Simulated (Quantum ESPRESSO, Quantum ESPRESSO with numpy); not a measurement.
# InP: pressure against V/V0, fitted and tested on a withheld row

The database entry behind the starting cell differs from later determinations by our own check (0.1 to 0.3 % short, probably kX units), so it need not match the best structure at ambient conditions.

System: InP, 1 In and 1 P in the cell, space group F-43m. Cell as run: a = 4.214, b = 4.214, c = 4.214 Å, angles 60.0, 60.0, 60.0°, 2 atoms. From the study “InP: band edges against volume”.

Method: DFT PBE, scalar-relativistic, plane waves, PseudoDojo norm-conserving pseudopotentials, table sr-pbe-0.4.1-standard (Quantum ESPRESSO 7.5). Settings shared by all rows: cutoff 70 Ry, 6×6×6 k-mesh. A parabola through the 5 volumes nearest rest with the conduction minimum at Γ gives dE_g/dlnV = -5.49 eV at V/V0 = 1, and the pressures give a bulk modulus of 60 GPa there, so the gap moves by 92 meV/GPa. Semilocal functionals usually give gaps that are too small, and light masses that are too light along with them. Spin–orbit coupling is left out, which can shift and split bands of the heavier elements.

Symmetry fixes shape and sites; hole masses are thermal values and scatter by a few per cent.

The table, with one value held back:

```
V/V0  pressure (GPa)
0.88           10.31
0.91            7.05
0.94            4.30
0.96            2.71
0.98            1.29
   1            0.03
1.02           -1.10
1.04           -2.11
1.06               ?
```

What pressure should the row at V/V0 = 1.06 hold? Fit a suitable law to the other rows.

**Law.** The bulk modulus is B = −dP/d ln V, and it changes with volume, so the pressure is fitted as a parabola in u = ln(V/0.98). In symbols, P = c0 + c1 u + c2 u², with pressure in GPa.

**Fit.** Least squares on 8 rows gives c0 = 1.2762, c1 = -66.2184 and c2 = 162.77.

```
V/V0          u  computed     fit  computed − fit
0.88   -0.10763     10.31  10.289           0.021
0.91  -0.074108      7.05   7.077          -0.027
0.94  -0.041673      4.30   4.318          -0.018
0.96  -0.020619      2.71   2.711          -0.001
0.98          0      1.29   1.276           0.014
   1   0.020203      0.03   0.005           0.025
1.02   0.040005     -1.10  -1.112           0.012
1.04   0.059423     -2.11  -2.084          -0.026
```

At V = 0.98, where u = 0, the slope gives B = −dP/d ln V = 66.2 GPa. The fit crosses zero pressure at u = 0.0203, V = 1.

**Prediction.** At V/V0 = 1.06, u = 0.078472, so the law predicts -2.918 GPa. The computed value is -3.01 GPa, 0.092 below the prediction (3.2 % of it). The row lies beyond the fitted rows, so this is an extrapolation. The miss is 4.6 times the rms residual of the fit, 0.020.

Wall times in the study that this comes from, which may hold more runs than are used here (Quantum ESPRESSO's pw.x, PBE, InP, 2 atoms, cutoff 70 Ry), all on 4 MPI ranks of Arm Neoverse V2, shared host:

| run | k-mesh | dense mesh | runs | wall time |
| --- | --- | --- | --- | --- |
| SCF | 6×6×6 | – | 11 | 3.6 to 4.8 s each |
| cell relaxation | 6×6×6 | – | 1 | 21 s |
| states at fixed density | 14×14×14 | 14×14×14 | 9 | 20 to 21 s each |
| bands at fixed density | – | – | 18 | 9.9 to 37 s each |

Each time is that of one step. Some steps read the files of earlier runs, which need not all be listed here.

[Launcher and loader lines and one remark on files are left out of these logs.]

[Logs are printed without paths, hosts, clocks, repeated set-up lines and the standing remarks that a program may print on its own settings, such as how far it seeks lower states.]

[Hosts, paths, dates, database ids (printed as entryN), source tags and the programs' standing remarks are cut or masked in the printed files.]
